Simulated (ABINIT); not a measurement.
# A GW run on Cs2SnBr6 (Fm-3m) in ABINIT, with inputs changed

Aim: change inputs of a GW run on Cs2SnBr6 (Fm-3m) and see what moves.

Program: ABINIT 10.8.3. Level of theory: LDA and many-body steps on it, plane waves. Results are calculated unless marked as measured.

**1. The starting structure**

The structure is cubic, space group Fm-3m (No. 225). The conventional cell has a = 10.826 Å, b = 10.826 Å, c = 10.826 Å, α = 90.00°, β = 90.00°, γ = 90.00°. Cs has 12 Br at 3.83 Å nearest. Sn has 6 Br at 2.61 Å nearest. Nearest to Br lie 1 Sn at 2.61 Å and 4 Cs at 3.83 Å. Farther neighbours and most contacts between anions are not listed.

 The runs that relaxed it are not among those shown. Spin-orbit coupling is left out unless a step names it.

**2. Screening, 2×2×2 mesh, 233 bands, screening to 108.8 eV**

This step: ABINIT 10.8.3; RPA screening on LDA, plane waves, norm-conserving pseudopotentials.

The RPA dielectric matrix is built and inverted for each q.

Contents of run.abi:

```
acell 3*1.0 Angstrom
rprim 
  0.000000000000 5.413250000000 5.413250000000
  5.413250000000 0.000000000000 5.413250000000
  5.413250000000 5.413250000000 -0.000000000000
ntypat 3
znucl 55 50 35
natom 9
typat 1 1 2 3 3 3 3 3 3
xred 
  0.750000000000 0.750000000000 0.750000000000
  0.250000000000 0.250000000000 0.250000000000
  -0.000000000000 0.000000000000 0.000000000000
  0.241484632260 0.241484632260 0.758515367740
  0.758515367740 0.758515367740 0.241484632260
  0.758515367740 0.241484632260 0.241484632260
  0.241484632260 0.758515367740 0.241484632260
  0.241484632260 0.758515367740 0.758515367740
  0.758515367740 0.241484632260 0.758515367740
pp_dirpath "pseudos"
pseudos "Cs.upf, Sn.upf, Br.upf"
ecut 32
ngkpt 2 2 2
nshiftk 1
shiftk 0 0 0
kptopt 1
chksymbreak 0
istwfk *1
occopt 1
irdwfk 1
optdriver 3
nband 233
ecuteps 4
inclvkb 2
awtr 1
symchi 1
indata_prefix "in"
outdata_prefix "out"
tmpdata_prefix "tmp"
```

The run is started by

```sh
$ OMP_NUM_THREADS=1 mpirun -n 8 abinit run.abi > log
```

Log:

```text
.Version 10.8.3 of ABINIT. v10.8.2 released Aug 2026.

 Symmetries : space group Fm -3 m (#225); Bravais cF (face-center cubic)
[... echo of the input left out ...]
== DATASET  1 ==================================================================
-   mpi_nproc: 8, omp_nthreads: 1 (-1 if OMP is not activated)

--- !DatasetInfo
iteration_state: {dtset: 1, }
dimensions: {natom: 9, nkpt: 3, mband: 233, nsppol: 1, nspinor: 1, nspden: 1, mpw: 18542, }
cutoff_energies: {ecut:  32.0, pawecutdg:  -1.0, }
electrons: {nelect:   7.40000000E+01, charge:   0.00000000E+00, occopt:   1.00000000E+00, tsmear:   1.00000000E-02, }

 SCREENING: Calculation of the susceptibility and dielectric matrices

 Based on a program developped by R.W. Godby, V. Olevano, G. Onida, and L. Reining.
 Incorporated in ABINIT by V. Olevano, G.-M. Rignanese, and M. Torrent.
.Using double precision arithmetic ; gwpc =  8

[... cell and pseudopotentials left out ...]
--------------------------------------------------------------------------------

 ==== K-mesh for the wavefunctions ====
 Number of points in the irreducible wedge :     3
[... list of points left out ...]
 Together with 48 symmetry operations and time-reversal symmetry
 yields     8 points in the full Brillouin Zone.

 ==== Q-mesh for the screening function ====
 Number of points in the irreducible wedge :     3
[... list of points left out ...]
 Together with 48 symmetry operations and time-reversal symmetry
 yields     8 points in the full Brillouin Zone.

 setmesh: FFT mesh size selected  =    50x   50x   50
          total number of points  =       125000

 vcoul_init : cutoff-mode = AUXILIARY_FUNCTION
 q-points for optical limit:   1
     1)      0.000010    0.000020    0.000030

- screening: taking advantage of time-reversal symmetry
- Maximum band index for partially occupied states nbvw = 37
- Remaining bands to be divided among processors   nbcw = 196
- Number of bands treated by each node ~24

 Number of electrons calculated from density =   74.0000; Expected =   74.0000
 average of density, n =  0.034565
 r_s =    1.9044
 omega_plasma =   17.9337 [eV]

 calculating chi0 at frequencies [eV] :
  1    0.000000E+00    0.000000E+00
  2    0.000000E+00    1.793375E+01

--------------------------------------------------------------------------------
  q-point number  1        q = ( 0.000000, 0.000000, 0.000000) [r.l.u.]
--------------------------------------------------------------------------------
[... chi0 elements left out ...]
 For q-point:  0.000010 0.000020 0.000030
  dielectric constant =   4.1860
  dielectric constant without local fields =   5.1679

  Average fulfillment of the sum rule on Im[epsilon] for q-point    1 :     71.56  [%]
[... wings left out ...]
  q-point number  2        q = ( 0.500000, 0.000000, 0.000000) [r.l.u.]
--------------------------------------------------------------------------------
[... chi0 elements left out ...]
  Average fulfillment of the sum rule on Im[epsilon] for q-point    2 :     77.26  [%]

 [... 1 further q-points ...]
```

Elapsed: 2 min, on 8 MPI ranks of Arm Neoverse V2, shared host; peak memory 7.1 GiB; 16 min of CPU time.

Numbers from this step:

| Item | Value |
| --- | --- |
| ε∞ with local fields, on this mesh, along the program's q direction | 4.186 |
| the same without local fields | 5.168 |
| plasma frequency | 17.93 eV |
| plane waves in the screening matrix | 869 |

Local fields lower ε∞ by 19 %. On a Γ-centred mesh this coarse the value itself is usually too large, while a short band sum pulls it down.

**3. Base**

The self-energy is evaluated for the states that the input lists, and the levels follow from it, in one-shot runs by the linearised quasiparticle equation.

This step: G0W0 on LDA, plane waves, norm-conserving pseudopotentials.

run.abi: that of step 2 with these lines changed.

```diff
@@ -30,8 +30,15 @@
 irdwfk 1
-optdriver 3
+optdriver 4
 nband 233
+gwcalctyp 0
+ecutsigx 32
+symsigma 1
+nkptgw 1
+kptgw 
+  0.0000000000 0.0000000000 0.0000000000
+bdgw 
+  35 39
 ecuteps 4
-inclvkb 2
-awtr 1
-symchi 1
+irdscr 1
+ppmodel 1
 indata_prefix "in"
```

Log:

```text
.Version 10.8.3 of ABINIT. v10.8.2 released Aug 2026.

 Symmetries : space group Fm -3 m (#225); Bravais cF (face-center cubic)
[... echo of the input left out ...]
== DATASET  1 ==================================================================
-   mpi_nproc: 8, omp_nthreads: 1 (-1 if OMP is not activated)

--- !DatasetInfo
iteration_state: {dtset: 1, }
dimensions: {natom: 9, nkpt: 3, mband: 233, nsppol: 1, nspinor: 1, nspden: 1, mpw: 18542, }
cutoff_energies: {ecut:  32.0, pawecutdg:  -1.0, }
electrons: {nelect:   7.40000000E+01, charge:   0.00000000E+00, occopt:   1.00000000E+00, tsmear:   1.00000000E-02, }

 SIGMA: Calculation of the GW corrections

 Based on a program developped by R.W. Godby, V. Olevano, G. Onida, and L. Reining.
 Incorporated in ABINIT by V. Olevano, G.-M. Rignanese, and M. Torrent.
.Using double precision arithmetic ; gwpc =  8

[... cell and pseudopotentials left out ...]
--------------------------------------------------------------------------------

 ==== K-mesh for the wavefunctions ====
 Number of points in the irreducible wedge :     3
[... list of points left out ...]
 Together with 48 symmetry operations and time-reversal symmetry
 yields     8 points in the full Brillouin Zone.

 ==== Q-mesh for screening function ====
 Number of points in the irreducible wedge :     3
[... list of points left out ...]
 Together with 48 symmetry operations and time-reversal symmetry
 yields     8 points in the full Brillouin Zone.

 vcoul_init : cutoff-mode = AUXILIARY_FUNCTION
 q-points for optical limit:   1
     1)      0.000010    0.000020    0.000030
 setmesh: FFT mesh size selected  =    75x   75x   75
          total number of points  =       421875

 Number of electrons calculated from density =   74.0000; Expected =   74.0000
 average of density, n =  0.034565
 r_s =    1.9044
 omega_plasma =   17.9337 [eV]

 === KS Band Gaps ===
  >>>> For spin  1
   Minimum direct gap =   1.1916 [eV], located at k-point      :   0.0000  0.0000  0.0000
   Fundamental gap    =   1.1916 [eV], Top of valence bands at :   0.0000  0.0000  0.0000
                                       Bottom of conduction at :   0.0000  0.0000  0.0000
 SIGMA fundamental parameters:
 PLASMON POLE MODEL  1
 number of plane-waves for SigmaX                18499
 number of plane-waves for SigmaC and W            869
 number of plane-waves for wavefunctions         18499
 number of bands                                   233
 number of independent spin polarizations            1
 number of spinorial components                      1
 number of k-points in IBZ                           3
 number of q-points in IBZ                           3
 number of symmetry operations                      48
 number of k-points in BZ                            8
 number of q-points in BZ                            8
 number of frequencies for dSigma/dE                 9
 frequency step for dSigma/dE [eV]                0.25
 number of omega for Sigma on real axis              0
 max omega for Sigma on real axis  [eV]           0.00
 zcut for avoiding poles [eV]                     0.10

 EPSILON^-1 parameters (SCR file):
 dimension of the eps^-1 matrix on file            869
 dimension of the eps^-1 matrix used               869
 number of plane-waves for wavefunctions         18499
 number of bands                                   233
 number of q-points in IBZ                           3
 number of frequencies                               2
 number of real frequencies                          1
 number of imag frequencies                          1

 matrix elements of self-energy operator (all in [eV])

 Perturbative Calculation

--- !SelfEnergy_ee
iteration_state: {dtset: 1, }
kpoint     : [   0.000,    0.000,    0.000, ]
spin       : 1
KS_gap     :    1.192
QP_gap     :    3.048
Delta_QP_KS:    1.856
data: !SigmaeeData |
     Band     E0 <VxcDFT>   SigX SigC(E0)      Z dSigC/dE  Sig(E)    E-E0       E
       35   0.944 -13.008 -16.449   2.599   0.799  -0.251 -13.681  -0.674   0.270
       36   0.944 -13.008 -16.449   2.599   0.799  -0.251 -13.681  -0.674   0.270
       37   0.944 -13.008 -16.449   2.599   0.799  -0.251 -13.681  -0.674   0.270
       38   2.136 -11.867  -8.563  -1.857   0.818  -0.223 -10.684   1.182   3.318
       39   5.716  -7.639  -3.262  -3.053   0.850  -0.176  -6.513   1.126   6.842

== END DATASET(S) ==============================================================
================================================================================

 -outvars: echo values of variables after computation  --------
           etotal      0.0000000000E+00
            nband         233
             nkpt           3
          spgroup         225
 [... the other variables as echoed above ...]

 Calculation completed.
```

It took 19 s on 8 MPI ranks; peak memory 4.6 GiB.

Numbers from this step:

| Item | Value |
| --- | --- |
| G0W0 gap on the points computed | 3.048 eV |
| starting gap on the mesh | 1.192 eV |
| k of the valence top | 0, 0, 0 |
| k of the conduction bottom | 0, 0, 0 |
| Z at the valence top | 0.799 |
| Z at the conduction bottom | 0.818 |
| least direct G0W0 gap on the computed points | 3.048 eV |

The gap on the mesh goes from 1.19 eV to 3.05 eV, a correction of +1.86 eV.

**4. No symmetry in the self-energy**

run.abi: that of step 3 with these lines changed.

```diff
@@ -34,3 +34,3 @@
 ecutsigx 32
-symsigma 1
+symsigma 0
 nkptgw 1
```

Log:

```text
.Version 10.8.3 of ABINIT. v10.8.2 released Aug 2026.

 Symmetries : space group Fm -3 m (#225); Bravais cF (face-center cubic)
[... echo of the input left out ...]
== DATASET  1 ==================================================================
-   mpi_nproc: 8, omp_nthreads: 1 (-1 if OMP is not activated)

--- !DatasetInfo
iteration_state: {dtset: 1, }
dimensions: {natom: 9, nkpt: 3, mband: 233, nsppol: 1, nspinor: 1, nspden: 1, mpw: 18542, }
cutoff_energies: {ecut:  32.0, pawecutdg:  -1.0, }
electrons: {nelect:   7.40000000E+01, charge:   0.00000000E+00, occopt:   1.00000000E+00, tsmear:   1.00000000E-02, }

 SIGMA: Calculation of the GW corrections

 Based on a program developped by R.W. Godby, V. Olevano, G. Onida, and L. Reining.
 Incorporated in ABINIT by V. Olevano, G.-M. Rignanese, and M. Torrent.
.Using double precision arithmetic ; gwpc =  8

[... cell and pseudopotentials left out ...]
--------------------------------------------------------------------------------

 ==== K-mesh for the wavefunctions ====
 Number of points in the irreducible wedge :     3
[... list of points left out ...]
 Together with 48 symmetry operations and time-reversal symmetry
 yields     8 points in the full Brillouin Zone.

 ==== Q-mesh for screening function ====
 Number of points in the irreducible wedge :     3
[... list of points left out ...]
 Together with 48 symmetry operations and time-reversal symmetry
 yields     8 points in the full Brillouin Zone.

 vcoul_init : cutoff-mode = AUXILIARY_FUNCTION
 q-points for optical limit:   1
     1)      0.000010    0.000020    0.000030
 setmesh: FFT mesh size selected  =    75x   75x   75
          total number of points  =       421875

 Number of electrons calculated from density =   74.0000; Expected =   74.0000
[...]
number of q-points in IBZ                           3
 number of symmetry operations                      48
 number of k-points in BZ                            8
 number of q-points in BZ                            8
 number of frequencies for dSigma/dE                 9
 frequency step for dSigma/dE [eV]                0.25
 number of omega for Sigma on real axis              0
 max omega for Sigma on real axis  [eV]           0.00
 zcut for avoiding poles [eV]                     0.10

 EPSILON^-1 parameters (SCR file):
 dimension of the eps^-1 matrix on file            869
 dimension of the eps^-1 matrix used               869
 number of plane-waves for wavefunctions         18499
 number of bands                                   233
 number of q-points in IBZ                           3
 number of frequencies                               2
 number of real frequencies                          1
 number of imag frequencies                          1

 matrix elements of self-energy operator (all in [eV])

 Perturbative Calculation

--- !SelfEnergy_ee
iteration_state: {dtset: 1, }
kpoint     : [   0.000,    0.000,    0.000, ]
spin       : 1
KS_gap     :    1.192
QP_gap     :    3.048
Delta_QP_KS:    1.857
data: !SigmaeeData |
     Band     E0 <VxcDFT>   SigX SigC(E0)      Z dSigC/dE  Sig(E)    E-E0       E
       35   0.944 -13.008 -16.449   2.599   0.799  -0.251 -13.681  -0.673   0.271
       36   0.944 -13.008 -16.449   2.598   0.799  -0.251 -13.682  -0.674   0.270
       37   0.944 -13.008 -16.449   2.598   0.799  -0.251 -13.682  -0.674   0.270
       38   2.136 -11.867  -8.563  -1.857   0.818  -0.223 -10.684   1.182   3.318
       39   5.716  -7.639  -3.262  -3.053   0.850  -0.176  -6.513   1.126   6.842

== END DATASET(S) ==============================================================
================================================================================

 -outvars: echo values of variables after computation  --------
           etotal      0.0000000000E+00
            nband         233
             nkpt           3
          spgroup         225
 [... the other variables as echoed above ...]

 Calculation completed.
```

It took 43 s on 8 MPI ranks; peak memory 4.6 GiB.

This step gave:

```yaml
g0w0_gap_on_the_points_computed: 3.047 eV
starting_gap_on_the_mesh: 1.192 eV
k_of_the_valence_top: 0, 0, 0
k_of_the_conduction_bottom: 0, 0, 0
z_at_the_valence_top: 0.799
z_at_the_conduction_bottom: 0.818
least_direct_g0w0_gap_on_the_computed_points: 3.047 eV
```

Against G0W0 in ABINIT (2×2×2 mesh, 233 bands, screening to 108.8 eV, Godby-Needs plasmon pole), the gap moves by −0.001 eV.

**5. Broadening of the poles**

run.abi: that of step 4 with these lines changed.

```diff
@@ -34,3 +34,3 @@
 ecutsigx 32
-symsigma 0
+symsigma 1
 nkptgw 1
@@ -43,2 +43,3 @@
 ppmodel 1
+zcut 0.01 eV
 indata_prefix "in"
```

Log:

```text
.Version 10.8.3 of ABINIT. v10.8.2 released Aug 2026.

 Symmetries : space group Fm -3 m (#225); Bravais cF (face-center cubic)
[... echo of the input left out ...]
== DATASET  1 ==================================================================
-   mpi_nproc: 8, omp_nthreads: 1 (-1 if OMP is not activated)

--- !DatasetInfo
iteration_state: {dtset: 1, }
dimensions: {natom: 9, nkpt: 3, mband: 233, nsppol: 1, nspinor: 1, nspden: 1, mpw: 18542, }
cutoff_energies: {ecut:  32.0, pawecutdg:  -1.0, }
[...]
37   0.944 -13.008 -16.449   2.599   0.799  -0.251 -13.681  -0.674   0.270
       38   2.136 -11.867  -8.563  -1.857   0.818  -0.223 -10.684   1.182   3.318
       39   5.716  -7.639  -3.262  -3.053   0.851  -0.176  -6.513   1.126   6.841

== END DATASET(S) ==============================================================
================================================================================

 -outvars: echo values of variables after computation  --------
           etotal      0.0000000000E+00
            nband         233
             nkpt           3
          spgroup         225
 [... the other variables as echoed above ...]

 Calculation completed.
```

Run time: 19 s. Hardware: 8 MPI ranks; peak memory 4.5 GiB; 2.6 min of CPU time.

This step gave:

```yaml
g0w0_gap_on_the_points_computed: 3.048 eV
starting_gap_on_the_mesh: 1.192 eV
k_of_the_valence_top: 0, 0, 0
k_of_the_conduction_bottom: 0, 0, 0
least_direct_g0w0_gap_on_the_computed_points: 3.048 eV
```

Against G0W0 in ABINIT (2×2×2 mesh, 233 bands, screening to 108.8 eV, Godby-Needs plasmon pole), the gap moves by +0.000 eV.

(Part 1 of 2 ends here.)

[Paths, hosts, dates, memory and timing lines, banners, echoed tables and standing remarks are left out of the program output.]

[Logs are printed without paths, hosts, clocks, repeated set-up lines and the standing remarks that a program may print on its own settings, such as how far it seeks lower states.]

[Runs of the session that timed out or met a known fault of the program may be left out.]

[Hosts, paths, dates, database ids (printed as entryN), source tags and the programs' standing remarks are cut or masked in the printed files.]

[G0W0 gaps are taken among the corrected bands and points alone; a level outside them can change the order at an edge.]

[Where the unnamed code stands beside ABINIT at settings called matched, ABINIT's density can come from a denser mesh and the files from another edition; pairs whose starting gaps differed by over 0.03 eV were left out, so agreement reads better than it is.]
